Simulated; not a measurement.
# Where H_i (bond centre, by F) puts its levels in the gap of LiF (Fm-3m)

Wanted: the transition levels of a hydrogen interstitial in LiF (Fm-3m), from a cell of 54 host atoms with 1 H put in.

Program: an electronic-structure code. Level of theory: place-levels on PBEsol runs: charge-transition levels and formation energies with image-charge correction and potential alignment at the atomic sites; PAW set soft_1. Results are calculated unless marked as measured.

## Step 1: The structure

The cell holds 55 atoms: 27 Li, 27 F and 1 H. Its edges and angles: a = 8.499 Å, b = 8.499 Å, c = 8.499 Å, α = 60.0°, β = 60.0°, γ = 60.0°. It derives from LiF (space group Fm-3m). Nearest the centre at fractional (0.417, 0.583, 0.583): H55 at 0.00 Å, F28 at 1.00 Å, Li35 at 1.00 Å, Li29 at 2.24 Å, Li33 at 2.24 Å, Li47 at 2.24 Å, Li51 at 2.24 Å, F16 at 2.24 Å.

The host's dielectric constants go in as inputs: 2.09 for the electrons alone, 9.46 with the ions, from a response run on this crystal (DFPT, PBEsol) at that run's own cell.

The cell's shortest repeat is 8.5 Å.

## Step 2: The runs of each charge state

Levels follow from differences of total energies between charge states, each relaxed by itself.

Random displacements of about 0.05 Å break the site symmetry at the start, so that the relaxation can reach a distorted minimum if there is one. Forces are taken at one point at (¼, ¼, ¼). The cell holds 1 electron more than the neutral one, with a uniform background that keeps it neutral on the whole.

The sampling was tested on the host first: at the k-points planned (1x1x1 shifted 0.25 0.25 0.25) its energy lies 0.006 eV an atom from the dense-mesh value, under the bound of 0.02 eV set for this test; that bounds the host's error, not the defect's.

One of the inputs; charge, spin and start change from state to state.

Contents of qm1.relax/input.yaml:

```yaml
crystal:
  lattice:
    - [0.0, 6.00988155, 6.00988155]
    - [6.00988155, 0.0, 6.00988155]
    - [6.00988155, 6.00988155, 0.0]
  atoms:
    - { symbol: Li, position: [0.0, 0.0, 0.0] }
    - { symbol: F, position: [0.16666667, 0.16666667, 0.16666667] }
[... 7 atom lines left out ...]
    - { symbol: F, position: [0.16666667, 0.5, 0.5] }
[... 1 atom line left out ...]
    - { symbol: F, position: [0.16666667, 0.5, 0.83333333] }
[... 3 atom lines left out ...]
    - { symbol: F, position: [0.16666667, 0.83333333, 0.5] }
    - { symbol: Li, position: [0.0, 0.66666667, 0.66666667] }
[... 3 atom lines left out ...]
    - { symbol: Li, position: [0.33333333, 0.0, 0.33333333] }
[... 2 atom lines left out ...]
    - { symbol: F, position: [0.5, 0.16666667, 0.83333333] }
    - { symbol: Li, position: [0.33333333, 0.33333333, 0.0] }
[... 2 atom lines left out ...]
    - { symbol: F, position: [0.5, 0.5, 0.5] }
    - { symbol: Li, position: [0.33333333, 0.33333333, 0.66666667] }
    - { symbol: F, position: [0.5, 0.5, 0.83333333] }
[... 1 atom line left out ...]
    - { symbol: F, position: [0.5, 0.83333333, 0.16666667] }
    - { symbol: Li, position: [0.33333333, 0.66666667, 0.33333333] }
    - { symbol: F, position: [0.5, 0.83333333, 0.5] }
    - { symbol: Li, position: [0.33333333, 0.66666667, 0.66666667] }
[... 9 atom lines left out ...]
    - { symbol: Li, position: [0.66666667, 0.33333333, 0.33333333] }
    - { symbol: F, position: [0.83333333, 0.5, 0.5] }
    - { symbol: Li, position: [0.66666667, 0.33333333, 0.66666667] }
[... 3 atom lines left out ...]
    - { symbol: Li, position: [0.66666667, 0.66666667, 0.33333333] }
[... 1 atom line left out ...]
    - { symbol: Li, position: [0.66666667, 0.66666667, 0.66666667] }
[... 1 atom line left out ...]
    - { symbol: H, position: [0.416667, 0.583333, 0.583333] }
  host:
    repeats: [3, 3, 3]
    atoms:
      - { symbol: Li, position: [0.0, 0.0, 0.0] }
      - { symbol: F, position: [0.5, 0.5, 0.5] }
total_charge: -1
basis:
  ecutwfc: 420
  xc_grid: 2
hamiltonian:
  xc: pbesol
  pseudopotentials: { kind: paw, paw: { folder: soft_1 }, xc_functional: pbe }
kpoints:
  mp_grid: { grid: [1, 1, 1], shift: [0.25, 0.25, 0.25] }
scf:
  occupations: { method: fixed }
  max_iter: 80
output:
  forces: true
  charged_corrections:
    epsilon: 2.09
    static_epsilon: 9.46
    defect_position: [0.416667, 0.583333, 0.583333]
relax:
  f_tol: 0.02
  max_steps: 80
  random_displacement: { amplitude: 0.05, seed: 4065 }
checkpoint:
  write: "../qm1.relax.run"
  compress: false
  write_wavefunctions: true
  write_every: 100000
```

Run with:

```sh
> dft run input.yaml --threads 4 --pin off --max-ram 7536MiB --backend cpu --events-out ev --progress --plain --runs-dir out
```

The relaxed structure is kept and the sampling changed to a 2×2×2 shifted mesh.

The run of this state that the levels use, under PBEsol:

Contents of qm1.point/input.yaml:

```yaml
crystal:
  checkpoint: "../qm1.relax.run"
  host: checkpoint
total_charge: -1
basis:
  ecutwfc: 420
  xc_grid: 2
hamiltonian:
  xc: pbesol
  pseudopotentials: { kind: paw, paw: { folder: soft_1 }, xc_functional: pbe }
kpoints:
  mp_grid: { grid: [2, 2, 2], shift: [0.5, 0.5, 0.5] }
scf:
  occupations: { method: fermi_dirac, width: 0.01 }
  max_iter: 80
output:
  forces: true
  eigenvalues: true
  charged_corrections:
    epsilon: 2.09
    static_epsilon: 9.46
    defect_position: [0.416667, 0.583333, 0.583333]
  eigenstates: { localisation: true }
  populations: true
  band_densities: [{ bands: [v1, v1] }, { bands: [c1, c1] }]
  write_density: true
  write_potential: true
  volumetric_format: npy
  elf: true
checkpoint:
  read: "../qm1.relax.run"
  write: "../qm1.point.run"
  compress: false
  write_wavefunctions: false
  write_every: 100000
```

Relaxations under PBEsol at one point at (¼, ¼, ¼); times on 4 threads of Arm Neoverse V1, shared host:

```
charge  moment (μB)  occupations    outcome  steps  largest displacement against the far atoms (Å)  time
    −1            0        fixed  converged     13                                            1.41  45 s
     0            1        fixed  converged     13                                            1.42  91 s
    +1            0        fixed  converged     11                                            0.99  37 s
```

Single points under PBEsol at a 2×2×2 shifted mesh; times on 4 threads of Arm Neoverse V1, shared host:

```csv
charge,moment (μB),occupations,outcome,time
−1,0,fermi-dirac,converged,29 s
0,1,fermi-dirac,converged,57 s
+1,0,fermi-dirac,converged,29 s
```

Distances (Å) from H55 to the nearest atoms after relaxation with PBEsol:

| charge | moment (μB) | 1. | 2. | 3. | 4. | 5. | 6. |
| --- | --- | --- | --- | --- | --- | --- | --- |
| −1 | 0 | Li 1.67 | Li 1.67 | Li 1.67 | Li 1.67 | F 2.11 | F 2.11 |
| 0 | 1 | Li 1.84 | Li 1.84 | Li 1.84 | Li 1.84 | F 1.90 | F 1.90 |
| +1 | 0 | F 1.15 | F 1.15 | Li 1.80 | Li 1.80 | F 2.46 | F 2.46 |

## Step 3: place-levels, PBEsol

A charged cell interacts with its images and the background, and its potential has another zero than the host's. place-levels removes the first by a point-charge model, screened by the static dielectric constant since the ions have relaxed around the charge, and the second by comparing potentials at atoms far from the defect.

The host is a run of the defect-free crystal in the same cutoffs, grids and k-points, so that basis and sampling errors cancel in part in the differences. The host is run in a cell of 2 atoms on a matching mesh. Its band edges are searched through the zone by a band path, so the gap is smaller than, or equal to, that on the mesh. Chemical potentials are energies per atom of H (H2 molecule), run with the same functional and cutoff.

Contents of levels.point.yaml:

```yaml
host:
  run: host.point.run
states: [qm1.point.run, q0_M1.point.run, qp1.point.run]
geometry_from:
  qm1.point.run: qm1.relax.run
  q0_M1.point.run: q0_M1.relax.run
  qp1.point.run: qp1.relax.run
chemical_potentials:
  H:
    energy: -15.609228
    dataset: "<sha256 of the dataset>"
epsilon: 2.09
static_epsilon: 9.46
vertical:
  - { from: qm1.point.run, to: qm1.point_neutral.run }
  - { from: qp1.point.run, to: qp1.point_neutral.run }
```

Run with:

```sh
> dft place-levels levels.point.yaml -- --threads 4 --pin off --max-ram 7536MiB
```

Numbers of over 12 decimals in the logs are rounded to 6 here.

Output:

```text
[... repeated set-up lines and file paths are left out, and long positions are rounded to six places ...]
(+1/0) 5.987 eV above the valence edge, 3.071 eV under the conduction edge; not on the lower envelope
(0/-1) 5.418 eV above the valence edge, 3.640 eV under the conduction edge; not on the lower envelope
(+1/-1) 5.702 eV above the valence edge, 3.355 eV under the conduction edge: charges between them are lowest nowhere
formation energy of charge +1: -2.359 eV with the Fermi level at the valence edge
formation energy of charge 0: +3.628 eV with the Fermi level at the valence edge
formation energy of charge -1: +9.045 eV with the Fermi level at the valence edge
vertical -1 to 0: no energy, since no alignment is typed
  the change from vertical[0].from (qm1.point.run) to vertical[0].to (qm1.point_neutral.run): by its potential at epsilon 2.09 it stands at 0.555 0.561 0.559, with an rms radius of about 1.1 Å (0.6 0.6 0.6 Å across the planes of the cell's vectors); [...]
vertical +1 to 0: no energy, since no alignment is typed
  the change from vertical[1].from (qp1.point.run) to vertical[1].to (qp1.point_neutral.run): by its potential at epsilon 2.09 it stands at 0.499 0.501 0.670, with an rms radius of about 2.9 Å (1.4 1.4 2.2 Å across the planes of the cell's vectors); [...]
  edges by pbesol, gap 9.057 eV; the host is sampled to repeats of 17.00 Å
  the defect's cells are sampled to repeats of 17.00 Å, like sampling
  charge +1: -27196.1193 eV with its correction of +0.347 eV, at epsilon 9.46, aligned at sites: +0.0569 eV, mean over 10 atomic sites at or beyond 4.25 Å from the defect at [0.4167, 0.5833, 0.5833], with +0.000000 for the charge's moments and without [...]
  charge 0: +0.000 eV for its dipole among its images, +0.000 omitted
  charge -1: -27182.7215 eV with its correction of +0.291 eV, at epsilon 9.46, aligned at sites: -0.0009 eV, mean over 10 atomic sites at or beyond 4.25 Å from the defect at [0.4167, 0.5833, 0.5833], with +0.000000 for the charge's moments and without [...]
  of states[2] (qp1.point.run): it parts from the run at its places by a charge that spreads by about 2.2 Å along one vector (1.2 Å or more is wide), by its potential at epsilon 2.09, taken for that of held ions (one typed too small widens it), where the cell [...]
  of states[1] (q0_M1.point.run): its alignment with the host at atomic sites is doubtful: the cell is too small to show whether the defect's potential has decayed: take a larger one
  of states[0] (qm1.point.run): its alignment with the host at atomic sites is doubtful: the cell is too small to show whether the defect's potential has decayed: take a larger one
  of vertical[1].from (qp1.point.run): it parts from the run at its places by a charge that spreads by about 2.2 Å along one vector (1.2 Å or more is wide), by its potential at epsilon 2.09, taken for that of held ions (one typed too small widens it), where [...]
  of vertical[1].to (qp1.point_neutral.run): its moments are held at its close (magnetization.spin_locking), by a field of 0.133 eV a Bohr magneton, and its energy and levels are of the state that this holds: a run that lets them go can end lower
```

Run time: 0.33 s. Hardware: 4 threads of Arm Neoverse V1, shared host.

Under PBEsol the gap is 9.06 eV, (+1/0) 5.99, (0/−1) 5.42 eV; the steps are inverted, so the lowest state changes at (+1/−1) 5.70 eV.

Levels between the charges placed, in eV above the valence top:

```
        gap (eV)  (+1/0)  (0/−1)
PBEsol      9.06    5.99    5.42
```

Corrections by state:

```
charge  moment (μB)  image terms and alignment (eV)  band filling (eV)  ε used  over the lowest of its charge, as the program ranks them, band filling apart (eV)
    +1          0.0                           0.347                  -    9.46                                                                              0.000
     0          1.0                           0.000                  -       -                                                                              0.000
    −1          0.0                           0.291                  -    9.46                                                                              0.000
```

The charged structures listed were also run neutral, and place-levels reads from each pair, by the potential or the spins, how wide the charge is by which they differ; that can be the carrier of either run.

```csv
charge,rms radius (Å),spread where it is widest against the cell (Å),wide from (Å),reading
+1,2.9,2.15,1.20,wide
−1,1.1,0.65,1.20,narrow
```

The neutral runs of these pairs need not share the spin of the lowest neutral state, and very wide values only mean spread over the cell.

From the program's caveats on the states, each cut to its opening words:

- charge +1: it parts from the run at its places by a charge that spreads by about 2.2 Å along one vector (1.2 Å or more is wide), by its potential at epsilon 2.09, taken [...]
- charge +1, 0 (1 μB), −1: its alignment with the host at atomic sites is doubtful: the cell is too small to show whether the defect's potential has decayed: take a larger one
- charge +1: the far atoms show a dipole or second moment of the defect's charge, for which the correction takes or leaves out 0.17 eV: further moments aren't read, and the [...]

The host's formation energy from the elements is -2.957 eV per atom; it sets how far the chemical potentials can move.

Limit set by the element alone; other compounds of these elements are not counted. Chemical potentials from the elements' reference states: F 0.00 eV, Li -5.91 eV, H 0.00 eV. Formation energies (F-rich), with the Fermi level at the valence top and at the conduction bottom (gap 9.06 eV):

```csv
charge,at valence top (eV),at conduction bottom (eV),correction included (eV)
+1,-2.36,6.70,0.35
0,3.63,3.63,0.00
−1,9.05,-0.01,0.29
```

(Fermi level (eV), lowest formation energy (eV)): (0.00, -2.36), (0.82, -1.54), (1.65, -0.71), (2.47, 0.11), (3.29, 0.93), (4.11, 1.75), (4.94, 2.58), (5.77, 3.28), (6.59, 2.46), (7.41, 1.63), (8.23, 0.81), (9.06, -0.01)

Limit set by the element alone; other compounds of these elements are not counted. Chemical potentials from the elements' reference states: Li 0.00 eV, F -5.91 eV, H 0.00 eV. Formation energies (Li-rich), with the Fermi level at the valence top and at the conduction bottom (gap 9.06 eV):

```csv
charge,at valence top (eV),at conduction bottom (eV),correction included (eV)
+1,-2.36,6.70,0.35
0,3.63,3.63,0.00
−1,9.05,-0.01,0.29
```

```
Fermi level (eV)  lowest formation energy (eV)
            0.00                         -2.36
            0.82                         -1.54
            1.65                         -0.71
            2.47                          0.11
            3.29                          0.93
            4.11                          1.75
            4.94                          2.58
            5.77                          3.28
            6.59                          2.46
            7.41                          1.63
            8.23                          0.81
            9.06                         -0.01
```

## Step 4: Effect of the sampling

The relaxations' own energies give the levels at their sampling, for comparison.

Contents of levels.relax_mesh.yaml:

```yaml
host:
  run: host.relax.run
states: [qm1.relax.run, q0_M1.relax.run, qp1.relax.run]
chemical_potentials:
  H:
    energy: -15.609228
    dataset: "<sha256 of the dataset>"
```

Run with:

```sh
> dft place-levels levels.relax_mesh.yaml -- --threads 4 --pin off --max-ram 7536MiB
```

Output:

```text
[...]
formation energy of charge +1: -2.359 eV with the Fermi level at the valence edge
formation energy of charge 0: +3.616 eV with the Fermi level at the valence edge
formation energy of charge -1: +8.981 eV with the Fermi level at the valence edge
  edges by pbesol, gap 9.049 eV; the host is sampled to repeats of 8.50 Å
[... the lines on each state left out ...]
```

It took 0.11 s on 4 threads.

Levels between neighbouring charges, in eV above the valence top:

```
                        gap (eV)  (+1/0)  (0/−1)
one point at (¼, ¼, ¼)      9.05    5.98    5.36
  a 2×2×2 shifted mesh      9.06    5.99    5.42
```

Going from one point at (¼, ¼, ¼) to a 2×2×2 shifted mesh moves the levels that carry no band-filling term by up to 0.05 eV and formation energies against the elements by up to 0.06 eV.

## Step 5: Levels against the band edges, r2SCAN

r2SCAN on the same structure is run to see how far the result rests on the functional, though not on the errors that semilocal functionals share; the sampling changes too, to one point at (¼, ¼, ¼), so differences hold both changes.

Contents of qm1.r2scan/input.yaml:

```yaml
crystal:
  checkpoint: "../qm1.relax.run"
  host: checkpoint
total_charge: -1
basis:
  ecutwfc: 500
  xc_grid: 2
hamiltonian:
  xc: r2scan
  pseudopotentials: { kind: paw, paw: { folder: soft_1 } }
kpoints:
  mp_grid: { grid: [1, 1, 1], shift: [0.25, 0.25, 0.25] }
scf:
  occupations: { method: fermi_dirac, width: 0.01 }
  max_iter: 80
output:
  forces: true
  eigenvalues: true
  charged_corrections:
    epsilon: 2.09
    static_epsilon: 9.46
    defect_position: [0.416667, 0.583333, 0.583333]
checkpoint:
  write: "../qm1.r2scan.run"
  compress: false
  write_wavefunctions: false
  write_every: 100000
```

It took 13 s on 4 threads; peak memory 1 GiB.

Contents of levels.r2scan.yaml:

```yaml
host:
  run: host.r2scan.run
  levels_from: { run: edges.r2scan.run }
states: [qm1.r2scan.run, q0_M1.r2scan.run, qp1.r2scan.run]
geometry_from:
  qm1.r2scan.run: qm1.relax.run
  q0_M1.r2scan.run: q0_M1.relax.run
  qp1.r2scan.run: qp1.relax.run
chemical_potentials:
  H:
    energy: -15.945394
    dataset: "<sha256 of the dataset>"
```

Run with:

```sh
> dft place-levels levels.r2scan.yaml -- --threads 4 --pin off --max-ram 7536MiB
```

Output:

```text
[...]
formation energy of charge +1: -2.444 eV with the Fermi level at the valence edge
formation energy of charge 0: +3.815 eV with the Fermi level at the valence edge
formation energy of charge -1: +9.740 eV with the Fermi level at the valence edge
  edges by r2scan of host.levels_from (edges.r2scan.run), its mesh sampled to repeats of 34.00 Å (the valence edge +0.005 eV and the conduction edge -0.218 eV from those of the host's own run), gap 10.218 eV; the host is sampled to repeats of 8.50 Å
[... the lines on each state left out ...]
```

Elapsed: 0.23 s, on 4 threads.

Under r2SCAN the gap is 10.22 eV, (+1/0) 6.26, (0/−1) 5.92 eV; the steps are inverted, so the lowest state changes at (+1/−1) 6.09 eV.

## Step 6: The ladder

Levels between neighbouring charges, in eV above each run's own valence top:

```
                                        gap (eV)  (+1/0)  (0/−1)  CPU time a state at this stage (restarts are quicker than cold starts)
            PBEsol, 2×2×2 shifted mesh      9.06    5.99    5.42                                                                 2.4 min
r2SCAN on PBEsol structures, (¼, ¼, ¼)     10.22    6.26    5.92                                                                    79 s
```

## Step 7: Outcome

```json
{
 "gap of the host": "9.06 eV (PBEsol)",
 "level (plus 1/0)": "5.99 eV above the valence top, not a change between lowest states",
 "level (0/minus 1)": "5.42 eV above the valence top, not a change between lowest states",
 "level (plus 1/minus 1)": "5.70 eV above the valence top",
 "lowest of the charges placed, just above the valence top (0.02 eV)": "+1",
 "lowest of the charges placed, just below the conduction bottom (0.02 eV)": "−1",
 "lowest formation energy at mid-gap of the charges run, F-rich": "2.17 eV",
 "lowest formation energy at mid-gap of the charges run, Li-rich": "2.17 eV"
}
```

**Reading.** Of the charges placed (−1, 0 and +1), the lowest changes at 5.70 eV (+1/−1) above the valence top, in a gap of 9.06 eV. (+1/−1) passes over charge 0, which lies 0.28 eV above the two there; a lower structure or spin state of it, if missed, would change that. Charges above +1 and below −1 were not placed, so these runs say nothing of levels that involve them. States placed: +1 at 0 μB; 0 at 1 μB; −1 at 0 μB. Other spin states or structures, where not listed, weren't placed. At charge −1, 0 and +1 the atom put in ends up to 1.4 Å from its starting place, so the name tells the start alone and the levels can join different sites. H is taken at its element; compounds, which aren't counted here, bound the chemical potentials and would shift these formation energies. Going from one point at (¼, ¼, ¼) to a 2×2×2 shifted mesh moves the levels that carry no band-filling term by up to 0.05 eV and formation energies against the elements by up to 0.06 eV. The program doubts the alignment of potentials for at least one state, a sign that the cell is small. Keep in mind: the images are only 8.5 Å apart; PBEsol makes the gap too small and tends to spread out bound carriers; where a gas molecule sets a chemical potential or the host's formation energy, its binding is uncorrected.

[Logs are printed without paths, hosts, clocks, repeated set-up lines and the standing remarks that a program may print on its own settings, such as how far it seeks lower states.]

[Hosts, paths, dates, database ids (printed as entryN), source tags and the programs' standing remarks are cut or masked in the printed files.]

[Where a table of states has a column of steps, it counts the stored structures, which are thinned; the runs took as many ionic steps or more.]

[A defect's name tells the site on which it was built; relaxed atoms can leave that site.]

[For some hosts the program warned that the k-mesh of the response run may be too coarse for force constants and the static dielectric constant; such warnings are not shown here.]
